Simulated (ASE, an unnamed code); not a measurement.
**What do other settings change for H13Pb2C4I4N3 (Pnma) (104 atoms)?**

The cell holds 104 atoms: 52 H, 8 Pb, 16 C, 16 I and 12 N. Its edges and angles: a = 17.034 Å, b = 9.218 Å, c = 11.092 Å, α = 90.0°, β = 90.0°, γ = 90.0°. It derives from H13Pb2C4I4N3 (Pnma), repeated 1×1×1. H13Pb2C4I4N3, space group Pnma, structure from the Crystallography Open Database, 1 x 1 x 1 conventional cells; every coordinate displaced by a Gaussian of 0.01 Å; bonds to H set to neutron lengths (C-H 1.089, N-H 1.015, O-H 0.983, B-H 1.19 Å) where the listed ones are shorter.

Geometry: as in the input.

Reference run: Kohn-Sham DFT, PBE+D4, PAW (set soft_2, large core), plane waves (unnamed code), cutoff 420 eV, Γ point, gaussian smearing of 0.05 eV.

* r.m.s. force component: 0.8532 eV/Å
* pressure: 2.313 GPa
* gap (highest filled to lowest empty level): 2.718 eV
* SCF cycles: 11
* time: 14 s on 8 threads of Arm Neoverse V2, shared host

Q: Estimate how much each variant changes the results, and its time and memory.
- dispersion D3(BJ)
- cutoff 350 eV
- cutoff 300 eV
- support functions low
- functional HSE06+D4 (small core)
- functional PBE0+D4 (small core)
- own harder PAW set (870 eV)
- functional PBEsol+D4
- crystal.symmetry.detect = false

Differences are against the plane-wave reference (Kohn-Sham DFT, PBE+D4, PAW (set soft_2, large core), plane waves), whose r.m.s. force component is 0.853 eV/Å. Energies are set beside the reference only for runs with its functional, potentials and electron count. The program adds a Pulay correction for the finite basis to its stress, so pressure follows the cutoff otherwise than in a code without one. Times are for 8 threads of Arm Neoverse V2, shared host. The reference's time includes grids, which some other runs skip.

| run | Δ force, r.m.s. (meV/Å) | share of r.m.s. force (%) | Δ energy (meV/atom) | Δ pressure (GPa) | Δ gap (eV) | cycles | time | host memory (GiB) |
| --- | --- | --- | --- | --- | --- | --- | --- | --- |
| reference | - | - | - | - | - | 11 | 14 s | 2.0 |
| dispersion D3(BJ) | 5.93 | 0.695 | - | -0.0051 | 0 | 11 | 12 s | 2.0 |
| cutoff 350 eV | 18.9 | 2.21 | 17.5 | 0.07 | -3.0e-4 | 11 | 11 s | 1.6 |
| cutoff 300 eV | 54.2 | 6.35 | 81.7 | 0.344 | 7.0e-4 | 11 | 9.4 s | 1.3 |
| support functions low | 6.87 | 0.805 | -3.21 | -0.0015 | -0.0016 | 13 | 55 s | 2.4 |
| functional HSE06+D4 (small core) | 152 | 17.8 | - | -1.22 | 0.744 | 20 | 3.8 min | 5.1 |
| functional PBE0+D4 (small core) | 153 | 17.9 | - | -1.28 | 1.42 | 19 | 3.7 min | 5.1 |
| own harder PAW set (870 eV) | 7.69 | 0.901 | - | 0.0022 | 0.0045 | 11 | 43 s | 6.2 |
| functional PBEsol+D4 | 134 | 15.8 | - | -0.782 | -0.0873 | 11 | 13 s | 2.0 |
| crystal.symmetry.detect = false | 0 | 1.0e-4 | - | 0 | 0 | 11 | 12 s | 2.0 |

Among the changes of functional, dispersion, potentials or spin set against this reference that can be judged, functional PBEsol+D4 moves the forces most, by 134 meV/Å r.m.s. (16 %). Left aside here: functional HSE06+D4 (small core) (152 meV/Å) and functional PBE0+D4 (small core) (153 meV/Å). Among numerical settings the force difference runs from 0 meV/Å (crystal.symmetry.detect = false) to 54 meV/Å (cutoff 300 eV). At 104 atoms the run with support functions low takes roughly 3.8 times the time of plane waves (whose run also made extra analyses, so the like-for-like ratio is larger), in 13 SCF cycles against 11. Differences between support functions and plane waves include what basis error the plane-wave run still has. The gap changes by +0.74 eV with HSE06 (besides, the parameters of the dispersion term change with the functional and the potentials change from large to small cores). 

[Hosts, paths, dates, database ids (printed as entryN), source tags and the programs' standing remarks are cut or masked in the printed files.]
